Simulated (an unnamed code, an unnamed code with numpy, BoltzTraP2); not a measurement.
# Band extrema and thermoelectric coefficients of MnBr2, part 4 of 4

Aim: where do the bands of MnBr2 have their extrema, how heavy are electrons and holes, and what Seebeck coefficient follows?

unnamed code; DFT LDA, scalar-relativistic, plane waves, PAW.

So far. Step 6 (Bands over the whole zone): No band crosses the Fermi level on this path. Step 7 (Effective masses): The refined gap is 0.722 eV, 18 meV under the value on the ground-state mesh, which misses an extremum.

### Step 9. BoltzTraP2

A public code on the same bands checks the own sums.

This step: DFT LDA, scalar-relativistic, plane waves, PAW; rigid bands, constant relaxation time (BoltzTraP2 26.3.1).

Launch:

```
$ btp2 -vv -n 2 interpolate -m 5 -e -0.1 -E 0.1 boltztrap.boltztrap
$ btp2 -vv -n 2 integrate interpolation.bt2 300:801:250
```

Numbers of over 12 decimals in the logs are rounded to 6 here.

The program printed:

```text
[... loader messages cut ...]
INFO    │ successfully loaded a VASP calculation
INFO    │ Fermi energy: 0.230996
INFO    │ Number of independent second-order linear response tensors: 2
INFO    │ Nvalence (before BANDANA) = 29.0
INFO    │ BANDANA output
INFO    │ 11 0.082040 0.140065 True
INFO    │ 12 0.125293 0.151873 True
INFO    │ 13 0.138286 0.155789 True
INFO    │ 14 0.144054 0.162654 True
INFO    │ 15 0.181595 0.217724 True
INFO    │ 16 0.198089 0.217724 True
INFO    │ 17 0.315002 0.401944 True
INFO    │ 33 0.082222 0.159376 True
INFO    │ 34 0.096987 0.159376 True
INFO    │ 35 0.111483 0.163641 True
INFO    │ 36 0.244271 0.272133 True
INFO    │ 37 0.261777 0.281826 True
INFO    │ 38 0.267384 0.285542 True
INFO    │ 39 0.293989 0.317200 True
INFO    │ 40 0.306473 0.324582 True
INFO    │ Nvalence (after BANDANA chops off low and high lying bands) = 9.0
INFO    │ there are 580 irreducible k points in the input
INFO    │ 2900 irreducible k points have been requested
INFO    │ 12 unique rotations
INFO    │ 34800 total k points in the sphere
INFO    │ 3052 irreducible k points have been generated
INFO    │ the interpolation took 1.03 s
INFO    │ about to save the results to <dir>
INFO    │ saving the results took 0.185 s
INFO    │ successfully loaded a BT2 calculation
INFO    │ Fermi energy: 0.230996
INFO    │ sucessfully loaded interpolation.bt2
INFO    │ rebuilding the bands took 1.36 s
INFO    │ computing the DOS took 0.97 s
INFO    │ smoothing the DOS took 0.000543 s
INFO    │ Temperatures: [300. 550. 800.]
INFO    │ Fermi level from DFT: 0.230996
INFO    │ Refined Fermi level: 0.231165
INFO    │ Intrinsic chemical potential for each T: [0.23116548 0.23116548 0.23116548]
INFO    │ Chemical potentials: [0.10535741 0.10583216 0.10630691 0.10678166 0.1072564  0.10773115
INFO    │  ...
INFO    │ computing the FD moments took 0.142 s
INFO    │ trace output file: interpolation.trace
INFO    │ conductivity/seebeck output file: interpolation.condtens
INFO    │ Hall coefficient ou
```

It took 7 s on 2 threads of Arm Neoverse V2, shared host; peak memory 1 GiB; 9 s of CPU time.

Resolved: 1.6 or more steps of the interpolation mesh to the thermal or Fermi wavevector, and some 400 points in the thermal shell; interpolated between the rows of .condtens and .halltens to the stated doping; y agrees with x. Transport, by row:

```
T (K)  doping (cm^-3, + holes)  mu - E_VBM (eV)  S x (uV/K)  S z (uV/K)  sigma/tau x (1/(Ω m s))  sigma/tau z (1/(Ω m s))  kappa_e/tau x (W/(m K s))  kappa_e/tau z (W/(m K s))  R_H xyz, B along z (cm³/C)  resolved by the mesh
  300                 -1.00e21           0.8719         -75       -34.3                  2.50e19                  6.58e18                    1.71e14                    3.70e13                    -0.00358                   yes
  300                 -3.00e20            0.789      -130.8      -106.2                  8.17e18                  2.96e18                    5.31e13                    1.52e13                     -0.0127                   yes
  300                 -1.00e20           0.7407      -204.7      -185.5                  2.82e18                  1.11e18                    1.71e13                    5.40e12                     -0.0389                   yes
  300                 -3.00e19           0.7018        -300      -282.6                  8.56e17                  3.46e17                    5.05e12                    1.64e12                      -0.131                   yes
  300                 -1.00e19           0.6711        -392      -375.2                  2.86e17                  1.17e17                    1.67e12                    5.47e11                      -0.393                   yes
  300                 -1.00e18           0.6105      -589.1      -572.7                  2.87e16                  1.17e16                    1.67e11                    5.47e10                       -3.93                   yes
  300                  1.00e18           0.1279       693.4       722.8                  1.83e16                  1.30e16                    1.31e11                    8.54e10                          10                   yes
  300                  1.00e19            0.068       496.1       524.7                  1.83e17                  1.31e17                    1.31e12                    8.58e11                       0.998                   yes
  300                  3.00e19           0.0386       403.7       430.7                  5.49e17                  3.98e17                    3.90e12                    2.58e12                       0.329                   yes
  300                  1.00e20           0.0045       306.7       328.7                  1.83e18                  1.37e18                    1.27e13                    8.67e12                      0.0958                   yes
  300                  3.00e20          -0.0311         226       239.1                  5.49e18                  4.32e18                    3.63e13                    2.64e13                      0.0297                   yes
  300                  1.00e21          -0.0806       147.6       150.5                  1.82e19                  1.50e19                    1.10e14                    8.75e13                     0.00752                   yes
  550                 -1.00e21           0.8553      -123.3       -65.5                  2.38e19                  5.43e18                    2.58e14                    4.21e13                    -0.00352                   yes
  550                 -3.00e20             0.76        -203      -155.9                  7.68e18                  2.30e18                    8.20e13                    1.56e13                     -0.0123                   yes
  550                 -1.00e20           0.6948      -288.2      -245.5                  2.62e18                  8.50e17                    2.76e13                    5.54e12                     -0.0376                   yes
  550                 -3.00e19           0.6328      -388.2      -347.2                  7.94e17                  2.65e17                    8.31e12                    1.71e12                      -0.126                   yes
  550                 -1.00e19           0.5793      -481.5      -440.6                  2.65e17                  8.92e16                    2.84e12                    6.27e11                      -0.379                   yes
  550                 -1.00e18           0.4707      -649.5      -573.2                  2.77e16                  9.53e15                    1.03e12                    6.21e11                       -3.51                   yes
  550                  1.00e18           0.2942       718.7       763.7                  1.86e16                  1.46e16                    1.27e12                    4.90e11                        6.66                   yes
  550                  1.00e19            0.186       587.1       594.9                  1.75e17                  1.40e17                    1.65e12                    1.19e12                       0.756                   yes
  550                  3.00e19           0.1335       493.4       500.6                  5.23e17                  4.20e17                    4.62e12                    3.45e12                       0.251                   yes
  550                  1.00e20            0.075       390.8       397.2                  1.74e18                  1.40e18                    1.52e13                    1.15e13                      0.0745                   yes
  550                  3.00e20           0.0189       298.7       303.5                  5.20e18                  4.23e18                    4.45e13                    3.42e13                       0.024                   yes
  550                  1.00e21           -0.051         201       202.6                  1.70e19                  1.40e19                    1.41e14                    1.12e14                     0.00654                   yes
  800                 -1.00e21           0.8302      -156.8       -92.6                  2.22e19                  4.40e18                    2.92e14                    3.97e13                    -0.00348                   yes
  800                 -3.00e20           0.7169        -248      -189.2                  7.10e18                  1.76e18                    9.45e13                    1.44e13                     -0.0121                   yes
  800                 -1.00e20           0.6316        -337      -278.8                  2.42e18                  6.41e17                    3.45e13                    6.81e12                     -0.0365                   yes
  800                 -3.00e19           0.5458      -427.8      -351.8                  7.45e17                  2.05e17                    1.87e13                    8.11e12                      -0.118                   yes
  800                 -1.00e19           0.4754      -443.9      -261.8                  2.88e17                  8.80e16                    2.70e13                    1.63e13                      -0.271                   yes
  800                 -1.00e18           0.4046        -171       208.7                  1.46e17                  6.59e16                    4.79e13                    2.16e13                      -0.173                   yes
  800                  1.00e18           0.3824         7.7       361.5                  1.37e17                  7.37e16                    5.05e13                    1.95e13                      0.0373                   yes
  800                  1.00e19           0.3143       440.8       555.8                  2.04e17                  1.52e17                    3.50e13                    1.05e13                       0.396                   yes
  800                  3.00e19           0.2444       500.8       521.2                  4.97e17                  4.01e17                    1.83e13                    7.17e12                       0.206                   yes
  800                  1.00e20           0.1611       422.1       426.3                  1.60e18                  1.31e18                    1.93e13                    1.31e13                      0.0653                   yes
  800                  3.00e20           0.0823       330.2       332.5                  4.77e18                  3.91e18                    4.62e13                    3.64e13                      0.0215                   yes
  800                  1.00e21          -0.0114       227.9       229.1                  1.56e19                  1.28e19                    1.46e14                    1.19e14                     0.00609                   yes
```

Where its mesh resolves the carriers it lies within 2 µV/K of the own sums, in the mean over directions.

### Step 10. Transport again, with the gap or the interpolation changed

Another number of star functions tests whether the interpolation has settled.

This step: DFT LDA, scalar-relativistic, plane waves, PAW (unnamed code with numpy post-processing).

Mean of the diagonal. Seebeck coefficient against n-type doping:

| n-type doping (cm^-3) | 300 K (μV/K) | 600 K (μV/K) | 900 K (μV/K) |
| --- | --- | --- | --- |
| 1.0e17 | -783 | -85.7 | 34.4 |
| 1.0e18 | -584 | -522 | 6.6 |
| 3.0e18 | -490 | -561 | -53.2 |
| 1.0e19 | -387 | -478 | -218 |
| 3.0e19 | -295 | -386 | -358 |
| 1.0e20 | -198 | -285 | -324 |
| 3.0e20 | -123 | -197 | -240 |
| 1.0e21 | -61.6 | -111 | -145 |

Mean of the diagonal. Seebeck coefficient against p-type doping:

```
p-type doping (cm^-3)  300 K (μV/K)  600 K (μV/K)  900 K (μV/K)
               1.0e17           902           111          40.6
               1.0e18           704           610          68.6
               3.0e18           610           675           130
               1.0e19           506           597           303
               3.0e19           413           504           456
               1.0e20           314           402           425
               3.0e20           230           308           338
               1.0e21           148           208           236
```

The hot, lightly doped rows show conduction by both carriers. Its onset is set by the gap, which a semilocal level does not get right.

Settings: bands on 18×18×18 points, 1319 star functions (2 a point), sums on 90×90×90; no shift of the gap.

For p-type 1e18 cm⁻³ at 900 K the Seebeck coefficient goes from 68 to 69 µV/K.

### Step 11. Results

| Item | Value |
| --- | --- |
| gap | 0.722 eV, indirect |
| valence-band maximum | T |
| conduction-band minimum | F |
| electron masses (mₑ) | 0.566, 1.3, 4.4 |
| electron valleys | 3 |
| hole masses along [100], from the top branch down (mₑ) | 2.77, 0.369 |
| hole masses along [001], from the top branch down (mₑ) | 4.39, 4.39 |
| Seebeck coefficient at 300 K, n-type 1e19 cm⁻³ (x, y, z) | -393, -393, -375 µV/K |
| Seebeck coefficient at 300 K, p-type 1e19 cm⁻³ (x, y, z) | 498, 498, 526 µV/K |

**Reading.** MnBr2 has an indirect gap of 0.72 eV at this level, from T to F, with conductivity masses of 1.1 mₑ (from the curvature) for electrons and 1.7 mₑ (thermal average) for holes. The conduction valley is strongly anisotropic: its heaviest mass is 7.8 times its lightest. At 1e20 cm⁻³ and 300 K the power factor over τ is larger for holes, by a factor of 1.8; equal relaxation times are assumed, which favours heavy bands. At low doping and high temperature, carriers excited across this gap cut the Seebeck coefficient and raise the Lorenz number. BoltzTraP2 and the finer own interpolation differ by 1 µV/K in the median over 12 shared points, 2 at most. Between 1e17 and 1e18 cm⁻³ the Seebeck coefficient of holes falls by 198 µV/K, the (k/e) ln 10 = 198 µV/K a decade of a non-degenerate gas. At 300 K and 1e18 cm⁻³ the holes give a Lorenz number of 2.31e-8 V²/K², against 1.86e-8 for one parabolic band: non-parabolic or further bands raise it, and so does an edge that the interpolation resolves poorly, so the value is rough. Semilocal functionals usually give gaps that are too small, and light masses that are too light along with them. Spin–orbit coupling is left out, which can shift and split bands of the heavier elements. The cell carries a net moment that comes from the starting order; the ground state may order otherwise, with other bands. If the crystal is layered, the relaxed spacing and all that follows from it lack the dispersion forces that bind the layers. With a net moment the two band edges can belong to opposite spins, so this gap need not be an optical one.

[Launcher and loader lines and one remark on files are left out of these logs.]

[Logs are printed without paths, hosts, clocks, repeated set-up lines and the standing remarks that a program may print on its own settings, such as how far it seeks lower states.]

[Hosts, paths, dates, database ids (printed as entryN), source tags and the programs' standing remarks are cut or masked in the printed files.]
